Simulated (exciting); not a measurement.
## Core excitons at the O K edge of RbNO3

Wanted: the near-edge spectrum and the bound core excitons at the O K edge of RbNO3.

Main program and level: exciting sodium; X-ray absorption, core-level Bethe-Salpeter equation, exchange and statically screened direct term, Tamm-Dancoff, all-electron LAPW+lo LDA.

Report form: the programs' logs are mostly left out.

## (1) Set-up

Symmetry: R32, No. 155, trigonal system. Conventional cell: a = 6.160 Å, b = 6.160 Å, c = 9.259 Å, α = 90.00°, β = 90.00°, γ = 120.00°. Nearest to Rb lie 6 O at 2.97 Å. Nearest to O lie 1 N at 1.27 Å and 2 Rb at 2.97 Å. N has 3 O at 1.27 Å nearest. Farther neighbours and most contacts between anions are not listed.

Structure file:

```
Rb O N
1.0
     3.08006    1.77827    3.08634
    -3.08006    1.77827    3.08634
     0.00000   -3.55655    3.08634
Rb O N
1 3 1
Cartesian
  0.0000 0.0000 4.6295
  1.8075 1.7783 3.0863
  0.6363 -2.4545 3.0863
  -2.4438 0.6762 3.0863
  0.0000 0.0000 0.0000
```

Differences between curves are given as r.m.s. difference over r.m.s. height.

## (2) The self-consistent potential

The species files are the program's own, with muffin-tin radii set in the input.

Input file input.xml:

```
<input>
  <title>RbNO3</title>
  <structure speciespath="." autormt="false" epslat="1.0e-5">
    <crystal>
      <basevect>5.8204697606 3.3604497831 5.8323305589</basevect>
      <basevect>-5.8204697606 3.3604497831 5.8323305589</basevect>
      <basevect>0.0000000000 -6.7208995661 5.8323305589</basevect>
    </crystal>
    <species speciesfile="Rb.xml" rmt="1.770">
      <atom coord="0.5000000000 0.5000000000 0.5000000000"/>
    </species>
    <species speciesfile="O.xml" rmt="1.166">
      <atom coord="0.7934270000 0.2065730000 0.0000000000"/>
      <atom coord="0.2065730000 0.0000000000 0.7934270000"/>
      <atom coord="0.0000000000 0.7934270000 0.2065730000"/>
    </species>
    <species speciesfile="N.xml" rmt="1.166">
      <atom coord="0.0000000000 0.0000000000 0.0000000000"/>
    </species>
  </structure>
  <groundstate do="fromscratch" xctype="LDA_PW" ngridk="3 3 3" rgkmax="7" gmaxvr="16" nempty="8" swidth="0.001" maxscl="100" epsengy="1e-5"/>
</input>
```

Command:

```bash
$ OMP_NUM_THREADS=1 mpirun -n 4 exciting
```

It took 7.3 min on 4 MPI ranks of Intel Xeon at 2.70GHz, shared host.

The mesh shows a gap of 3.01 eV. Core levels (Dirac, from the valence top):

```
atom  level  energy (eV)
  Rb  2s1/2      -1997.1
  Rb  2p1/2      -1812.3
  Rb  2p3/2      -1751.6
  Rb  3s1/2       -289.6
  Rb  3p1/2       -223.3
  Rb  3p3/2       -214.2
  Rb  3d3/2        -97.8
  Rb  3d5/2        -96.2
   O  1s1/2       -501.6
   N  1s1/2       -378.6
```

## (3) A richer basis for the empty states

Each species file gets more local orbitals, built from u and its energy derivative at 0.15 Ha and u at 0.9 Ha.

input.xml is that of step 2.

Input file SPECIES.xml, added lines:

```
<lo l="L">  <!-- L = 0, 1, 2 -->
  <wf matchingOrder="0" trialEnergy="0.1500" searchE="false"/>
  <wf matchingOrder="1" trialEnergy="0.1500" searchE="false"/>
  <wf matchingOrder="0" trialEnergy="0.9000" searchE="false"/>
</lo>
```

Command:

```bash
$ OMP_NUM_THREADS=1 mpirun -n 4 exciting
```

Run time: 7.4 min. Hardware: 4 MPI ranks.

Against the first ground state the total energy moves by -11 meV an atom and the gap by 0.00 eV.

## (4) Screening, kernels and BSE for O atom 2

The absorber has 1 N at 1.27 Å (terminal, site symmetry 2).

input.xml: that of step 3 with these lines changed.

```diff
@@ -20,3 +20,20 @@
   </structure>
-  <groundstate do="fromscratch" xctype="LDA_PW" ngridk="3 3 3" rgkmax="7" gmaxvr="16" nempty="8" swidth="0.001" maxscl="100" epsengy="1e-5"/>
+  <groundstate do="skip" xctype="LDA_PW" ngridk="3 3 3" rgkmax="7" gmaxvr="16" nempty="8" swidth="0.001" maxscl="100" epsengy="1e-5"/>
+  <xs xstype="BSE" ngridk="3 3 3" ngridq="3 3 3" vkloff="0.097 0.273 0.493" rgkmax="7" nempty="44" gqmax="3" lmaxapwwf="5" lmaxemat="2" broad="0.01654" tevout="true">
+    <energywindow intv="18.097 19.714" points="439"/>
+    <screening screentype="full" nempty="70"/>
+    <BSE xas="true" xasspecies="2" xasatom="1" xasedge="K" bsetype="singlet" nstlxas="1 40"/>
+    <qpointset>
+      <qpoint>0 0 0</qpoint>
+    </qpointset>
+    <plan>
+      <doonly task="xsgeneigvec"/>
+      <doonly task="writepmatxs"/>
+      <doonly task="scrgeneigvec"/>
+      <doonly task="scrwritepmat"/>
+      <doonly task="screen"/>
+      <doonly task="scrcoulint"/>
+      <doonly task="exccoulint"/>
+    </plan>
+  </xs>
 </input>
```

Input file input.xml for the last start (plan only):

```
  <plan>
    <doonly task="bse"/>
  </plan>
```

Command:

```bash
$ OMP_NUM_THREADS=1 mpirun -n 4 exciting
$ OMP_NUM_THREADS=4 exciting
```

The job ended after 33 min (4 MPI ranks).

Wall time by task: xsgeneigvec 2 min, writepmatxs 12 s, scrgeneigvec 2 min, scrwritepmat 15 s, screen 5.2 min, scrcoulint 12 min, exccoulint 11 min, bse 27 s.

The O K spectrum of O atom 2 (energy from the Kohn–Sham onset, core level to the lowest empty state found on the meshes used, 504.38 eV; the shifted mesh sets it, since it comes nearer the band minimum than the ground-state mesh; Im ε scaled to the maximum of the singlet run; cut below the end of the band set):

```
E (eV)  isotropic  ε ⊥ c  ε ∥ c
  -9.0       0.02   0.01   0.05
  -8.5       0.03   0.01   0.06
  -8.0       0.04   0.01   0.09
  -7.5       0.05   0.02   0.13
  -7.0       0.08   0.02   0.21
  -6.5       0.15   0.02   0.40
  -6.0       0.35   0.03   0.99
  -5.5       0.91   0.03   2.67
  -5.0       0.61   0.04   1.75
  -4.5       0.24   0.05   0.62
  -4.0       0.14   0.06   0.29
  -3.5       0.12   0.09   0.17
  -3.0       0.13   0.14   0.11
  -2.5       0.19   0.24   0.09
  -2.0       0.38   0.53   0.08
  -1.5       0.89   1.29   0.09
  -1.0       0.91   1.32   0.10
  -0.5       0.59   0.85   0.08
   0.0       0.65   0.93   0.10
   0.5       0.69   0.94   0.18
   1.0       0.53   0.65   0.30
   1.5       0.46   0.53   0.32
   2.0       0.42   0.47   0.31
   2.5       0.53   0.64   0.30
   3.0       0.64   0.84   0.25
   3.5       0.60   0.77   0.26
   4.0       0.55   0.70   0.25
   4.5       0.54   0.69   0.24
   5.0       0.54   0.67   0.28
   5.5       0.49   0.59   0.29
   6.0       0.37   0.41   0.30
   6.5       0.29   0.27   0.31
   7.0       0.24   0.21   0.30
   7.5       0.23   0.22   0.25
   8.0       0.23   0.26   0.19
   8.5       0.24   0.28   0.16
   9.0       0.23   0.27   0.16
   9.5       0.25   0.28   0.20
  10.0       0.25   0.28   0.19
  10.5       0.25   0.28   0.19
  11.0       0.23   0.25   0.18
  11.5       0.19   0.21   0.15
  12.0       0.17   0.19   0.14
  12.5       0.16   0.17   0.13
  13.0       0.14   0.15   0.14
  13.5       0.14   0.14   0.15
  14.0       0.15   0.14   0.18
  14.5       0.15   0.13   0.18
  15.0       0.14   0.13   0.16
  15.5       0.15   0.15   0.16
  16.0       0.16   0.16   0.16
  16.5       0.16   0.15   0.17
  17.0       0.15   0.15   0.15
  17.5       0.14   0.13   0.15
  18.0       0.14   0.13   0.17
  18.5       0.17   0.15   0.23
  19.0       0.18   0.15   0.22
  19.5       0.16   0.14   0.20
  20.0       0.14   0.12   0.18
  20.5       0.13   0.12   0.15
  21.0       0.11   0.10   0.12
  21.5       0.10   0.10   0.11
  22.0       0.10   0.09   0.10
  22.5       0.10   0.09   0.12
```

Maxima (height): -5.3 eV (0.98), -1.3 eV (1.00), 0.3 eV (0.76), 3.0 eV (0.64), 9.7 eV (0.26), 15.9 eV (0.16) and 18.7 eV (0.18); 1 lower ones aren't listed.

The Hamiltonian has 2160 rows. The lowest groups of eigenvalues and the brightest ones, on the scale above. Core spinors bring spin-forbidden partners, so dark means forbidden by spin or by symmetry, and the shifted mesh splits states that symmetry would keep together:

```
energy (eV)  states within 10 meV  relative strength
     -5.443                     1               dark
     -5.369                     1               1.00
     -1.480                     1               dark
     -1.423                     1               0.61
     -1.227                     2              0.053
     -1.135                     2              0.057
     -1.097                     2              0.081
     -0.953                     1               0.23
      0.242                     1               0.48
      0.675                     2              0.062
      1.113                     2              0.080
```

## (5) Independent particles

input.xml: that of step 4 with these lines changed.

```diff
@@ -24,3 +24,3 @@
     <screening screentype="full" nempty="70"/>
-    <BSE xas="true" xasspecies="2" xasatom="1" xasedge="K" bsetype="singlet" nstlxas="1 40"/>
+    <BSE xas="true" xasspecies="2" xasatom="1" xasedge="K" bsetype="IP" nstlxas="1 40"/>
     <qpointset>
@@ -29,9 +29,3 @@
     <plan>
-      <doonly task="xsgeneigvec"/>
-      <doonly task="writepmatxs"/>
-      <doonly task="scrgeneigvec"/>
-      <doonly task="scrwritepmat"/>
-      <doonly task="screen"/>
-      <doonly task="scrcoulint"/>
-      <doonly task="exccoulint"/>
+      <doonly task="bse"/>
     </plan>
```

Command:

```bash
$ OMP_NUM_THREADS=4 exciting
```

It took 3 s on 4 threads.

Maxima (height): 0.5 eV (0.70), 4.3 eV (0.33), 6.6 eV (0.54), 7.7 eV (0.61) and 10.2 eV (0.84); 2 lower ones aren't listed. Against the singlet run the r.m.s. difference is 86 %. Moving the earlier curve by +6.0 eV leaves 41 %. The highest maximum lies at 10.2 eV (0.84), against -1.3 eV (1.00).

## (6) Exchange alone

input.xml: that of step 5 with these lines changed.

```diff
@@ -24,3 +24,3 @@
     <screening screentype="full" nempty="70"/>
-    <BSE xas="true" xasspecies="2" xasatom="1" xasedge="K" bsetype="IP" nstlxas="1 40"/>
+    <BSE xas="true" xasspecies="2" xasatom="1" xasedge="K" bsetype="RPA" nstlxas="1 40"/>
     <qpointset>
```

Command:

```bash
$ OMP_NUM_THREADS=4 exciting
```

Run time: 18 s. Hardware: 4 threads.

Maxima (height): 0.5 eV (0.69), 4.3 eV (0.31), 6.6 eV (0.51), 7.7 eV (0.59) and 10.3 eV (0.84); 2 lower ones aren't listed. Against the independent-particle run the r.m.s. difference is 5 %.

## (7) Direct term alone

input.xml: that of step 6 with these lines changed.

```diff
@@ -24,3 +24,3 @@
     <screening screentype="full" nempty="70"/>
-    <BSE xas="true" xasspecies="2" xasatom="1" xasedge="K" bsetype="RPA" nstlxas="1 40"/>
+    <BSE xas="true" xasspecies="2" xasatom="1" xasedge="K" bsetype="triplet" nstlxas="1 40"/>
     <qpointset>
```

Command:

```bash
$ OMP_NUM_THREADS=4 exciting
```

The job ended after 21 s (4 threads).

Maxima (height): -5.4 eV (1.01), -1.4 eV (1.10), 0.2 eV (0.73), 2.9 eV (0.63) and 9.7 eV (0.25); 1 lower ones aren't listed. Against the singlet run the r.m.s. difference is 8 %. The highest maximum lies at -1.4 eV (1.10), against -1.3 eV (1.00).

## (8) Broadening

Changed against the first singlet run: half width (eV) from 0.45 to 1.35.

input.xml: that of step 7 with these lines changed.

```diff
@@ -21,6 +21,6 @@
   <groundstate do="skip" xctype="LDA_PW" ngridk="3 3 3" rgkmax="7" gmaxvr="16" nempty="8" swidth="0.001" maxscl="100" epsengy="1e-5"/>
-  <xs xstype="BSE" ngridk="3 3 3" ngridq="3 3 3" vkloff="0.097 0.273 0.493" rgkmax="7" nempty="44" gqmax="3" lmaxapwwf="5" lmaxemat="2" broad="0.01654" tevout="true">
+  <xs xstype="BSE" ngridk="3 3 3" ngridq="3 3 3" vkloff="0.097 0.273 0.493" rgkmax="7" nempty="44" gqmax="3" lmaxapwwf="5" lmaxemat="2" broad="0.04961" tevout="true">
     <energywindow intv="18.097 19.714" points="439"/>
     <screening screentype="full" nempty="70"/>
-    <BSE xas="true" xasspecies="2" xasatom="1" xasedge="K" bsetype="triplet" nstlxas="1 40"/>
+    <BSE xas="true" xasspecies="2" xasatom="1" xasedge="K" bsetype="singlet" nstlxas="1 40"/>
     <qpointset>
```

Command:

```bash
$ OMP_NUM_THREADS=4 exciting
```

The job ended after 21 s (4 threads).

The spectrum differs from the singlet run by 31 % r.m.s. The highest maximum lies at -0.8 eV (0.57), against -1.3 eV (1.00). Only the width of each line changes; the area stays. A table step wider than the lines misses their tops.

```
E (eV)  first run  this run
 -11.0       0.01      0.04
 -10.0       0.02      0.05
  -9.0       0.02      0.07
  -8.0       0.04      0.10
  -7.0       0.08      0.17
  -6.0       0.35      0.32
  -5.0       0.61      0.38
  -4.0       0.14      0.28
  -3.0       0.13      0.29
  -2.0       0.38      0.43
  -1.0       0.91      0.57
   0.0       0.65      0.56
   1.0       0.53      0.51
   2.0       0.42      0.48
   3.0       0.64      0.51
   4.0       0.55      0.49
   5.0       0.54      0.45
   6.0       0.37      0.37
   7.0       0.24      0.29
   8.0       0.23      0.26
   9.0       0.23      0.25
  10.0       0.25      0.24
  11.0       0.23      0.22
  12.0       0.17      0.19
  13.0       0.14      0.17
  14.0       0.15      0.16
  15.0       0.14      0.15
  16.0       0.16      0.15
  17.0       0.15      0.15
  18.0       0.14      0.15
  19.0       0.18      0.15
  20.0       0.14      0.13
  21.0       0.11      0.12
  22.0       0.10      0.10
```

## (9) Ground state with other settings

In this try the input is made faulty on purpose, to show what that does.

Input file input.xml:

```
<input>
  <title>RbNO3</title>
  <structure speciespath="." autormt="false" epslat="1.0e-5">
    <crystal>
      <basevect>5.8204697606 3.3604497831 5.8323305589</basevect>
      <basevect>-5.8204697606 3.3604497831 5.8323305589</basevect>
      <basevect>0.0000000000 -6.7208995661 5.8323305589</basevect>
    </crystal>
    <species speciesfile="Rb.xml" rmt="1.770">
      <atom coord="0.5000000000 0.5000000000 0.5000000000"/>
    </species>
    <species speciesfile="O.xml" rmt="1.166">
      <atom coord="0.7934270000 0.2065730000 0.0000000000"/>
      <atom coord="0.2065730000 0.0000000000 0.7934270000"/>
      <atom coord="0.0000000000 0.7934270000 0.2065730000"/>
    </species>
    <species speciesfile="N.xml" rmt="1.166">
      <atom coord="0.0000000000 0.0000000000 0.0000000000"/>
    </species>
  </structure>
  <groundstate do="fromscratch" xctype="LDA_PW" ngridk="3 3 3" rgkmax="3.5" gmaxvr="14" nempty="8" swidth="0.001" maxscl="100" epsengy="1e-5"/>
</input>
```

SPECIES.xml, added lines is that of step 3.

Command:

```bash
$ OMP_NUM_THREADS=1 mpirun -n 4 exciting
```

Elapsed: 56 s, on 4 MPI ranks.

Against the second ground state the total energy moves by 7431 meV an atom and the gap by 0.41 eV.

## (10) A changed run

input.xml: that of step 9 with these lines changed.

```diff
@@ -20,3 +20,20 @@
   </structure>
-  <groundstate do="fromscratch" xctype="LDA_PW" ngridk="3 3 3" rgkmax="3.5" gmaxvr="14" nempty="8" swidth="0.001" maxscl="100" epsengy="1e-5"/>
+  <groundstate do="skip" xctype="LDA_PW" ngridk="3 3 3" rgkmax="3.5" gmaxvr="14" nempty="8" swidth="0.001" maxscl="100" epsengy="1e-5"/>
+  <xs xstype="BSE" ngridk="3 3 3" ngridq="3 3 3" vkloff="0.097 0.273 0.493" rgkmax="3.5" nempty="44" gqmax="3" lmaxapwwf="5" lmaxemat="2" broad="0.01654" tevout="true">
+    <energywindow intv="18.312 19.929" points="439"/>
+    <screening screentype="full" nempty="70"/>
+    <BSE xas="true" xasspecies="2" xasatom="1" xasedge="K" bsetype="singlet" nstlxas="1 40"/>
+    <qpointset>
+      <qpoint>0 0 0</qpoint>
+    </qpointset>
+    <plan>
+      <doonly task="xsgeneigvec"/>
+      <doonly task="writepmatxs"/>
+      <doonly task="scrgeneigvec"/>
+      <doonly task="scrwritepmat"/>
+      <doonly task="screen"/>
+      <doonly task="scrcoulint"/>
+      <doonly task="exccoulint"/>
+    </plan>
+  </xs>
 </input>
```

Input file input.xml for the last start (plan only):

```
  <plan>
    <doonly task="bse"/>
  </plan>
```

Command:

```bash
$ OMP_NUM_THREADS=1 mpirun -n 4 exciting
$ OMP_NUM_THREADS=4 exciting
```

The job ended after 13 min (4 MPI ranks).

The input has a fault: the basis cutoff rgkmax is far too low. Against the singlet run the r.m.s. difference is 66 %. The highest maximum lies at 0.7 eV (0.89), against -1.3 eV (1.00). The first bright state moves from -5.37 to 0.71 eV. The lowest bare transition of this run lies at 5.32 eV, against 0.00. A small basis shifts bands and core levels against each other.

```
E (eV)  first run  this run
  -6.0       0.35      0.01
  -5.0       0.61      0.01
  -4.0       0.14      0.02
  -3.0       0.13      0.02
  -2.0       0.38      0.04
  -1.0       0.91      0.07
   0.0       0.65      0.27
   1.0       0.53      0.65
   2.0       0.42      0.19
   3.0       0.64      0.50
   4.0       0.55      0.47
   5.0       0.54      0.58
   6.0       0.37      0.41
   7.0       0.24      0.32
   8.0       0.23      0.39
   9.0       0.23      0.39
  10.0       0.25      0.35
  11.0       0.23      0.44
  12.0       0.17      0.54
  13.0       0.14      0.32
  14.0       0.15      0.32
  15.0       0.14      0.27
  16.0       0.16      0.26
  17.0       0.15      0.19
  18.0       0.14      0.16
  19.0       0.18      0.15
  20.0       0.14      0.14
  21.0       0.11      0.16
  22.0       0.10      0.16
```

## (11) From independent particles to the full kernel

```
      level  curve passes 0.15 (eV)  highest maximum (eV)  its height
         IP                    -0.5                  10.2        0.84
        RPA                    -0.4                  10.3        0.84
direct only                    -6.5                  -1.4        1.10
    singlet                    -6.4                  -1.3        1.00
```

```
E (eV)    IP   RPA  direct only  singlet
  -9.0  0.00  0.00         0.02     0.02
  -8.0  0.01  0.01         0.04     0.04
  -7.0  0.01  0.01         0.09     0.08
  -6.0  0.01  0.01         0.41     0.35
  -5.0  0.01  0.01         0.53     0.61
  -4.0  0.01  0.01         0.14     0.14
  -3.0  0.02  0.02         0.14     0.13
  -2.0  0.03  0.03         0.47     0.38
  -1.0  0.08  0.07         0.89     0.91
   0.0  0.41  0.36         0.65     0.65
   1.0  0.34  0.37         0.52     0.53
   2.0  0.12  0.12         0.42     0.42
   3.0  0.17  0.16         0.63     0.64
   4.0  0.31  0.29         0.54     0.55
   5.0  0.31  0.29         0.52     0.54
   6.0  0.46  0.42         0.35     0.37
   7.0  0.51  0.49         0.23     0.24
   8.0  0.55  0.55         0.23     0.23
   9.0  0.50  0.48         0.23     0.23
  10.0  0.81  0.79         0.24     0.25
  11.0  0.65  0.68         0.22     0.23
  12.0  0.53  0.56         0.17     0.17
  13.0  0.43  0.44         0.14     0.14
  14.0  0.38  0.40         0.15     0.15
  15.0  0.28  0.29         0.14     0.14
  16.0  0.25  0.26         0.16     0.16
  17.0  0.23  0.24         0.15     0.15
  18.0  0.25  0.25         0.14     0.14
  19.0  0.21  0.21         0.17     0.18
  20.0  0.24  0.25         0.14     0.14
  21.0  0.28  0.29         0.11     0.11
  22.0  0.25  0.25         0.09     0.10
```

## (12) Outcome

| Property | Result |
| --- | --- |
| absorber and edge | O K, atom 2 |
| surroundings | 1 N at 1.27 Å (terminal, site symmetry 2) |
| first bright state | -5.37 eV from the Kohn–Sham onset, on this mesh |
| highest maximum | -1.3 eV |
| cost of the BSE run | 33 min on 4 MPI ranks of Intel Xeon at 2.70GHz, shared host; the last task ran on as many threads |

**Reading.** Is a core exciton bound? Yes on this mesh: the first bright state (over 5 % of the brightest) lies at -5.37 eV from the Kohn–Sham onset; weaker or dark states reach down to -5.44 eV. Changing the half width (eV) from 0.45 to 1.35 alters the spectrum by 31 % r.m.s. Exchange alone changes the independent-particle spectrum by 5 % r.m.s. Leaving exchange out of the full kernel changes the spectrum by 8 % r.m.s. A mesh of 27 points doesn't converge binding energies, and fine structure above the first lines is partly noise of the mesh. The kernel cutoff is low for a compact core orbital, so the effect of exchange is a lower bound. The zero comes from the shifted mesh, which comes near the band minimum without meeting it. The Kohn–Sham onset, 504 eV, is no photon energy: the scale needs a rigid shift. Bands and screening come from semilocal DFT, whose small gap overscreens. Vibrations and energy-dependent lifetimes are left out. The structure is a Materials Project entry, computed there, and may be a hypothetical form.

[Logs are printed without paths, hosts, clocks, repeated set-up lines and the standing remarks that a program may print on its own settings, such as how far it seeks lower states.]

[Hosts, paths, dates, database ids (printed as entryN), source tags and the programs' standing remarks are cut or masked in the printed files.]
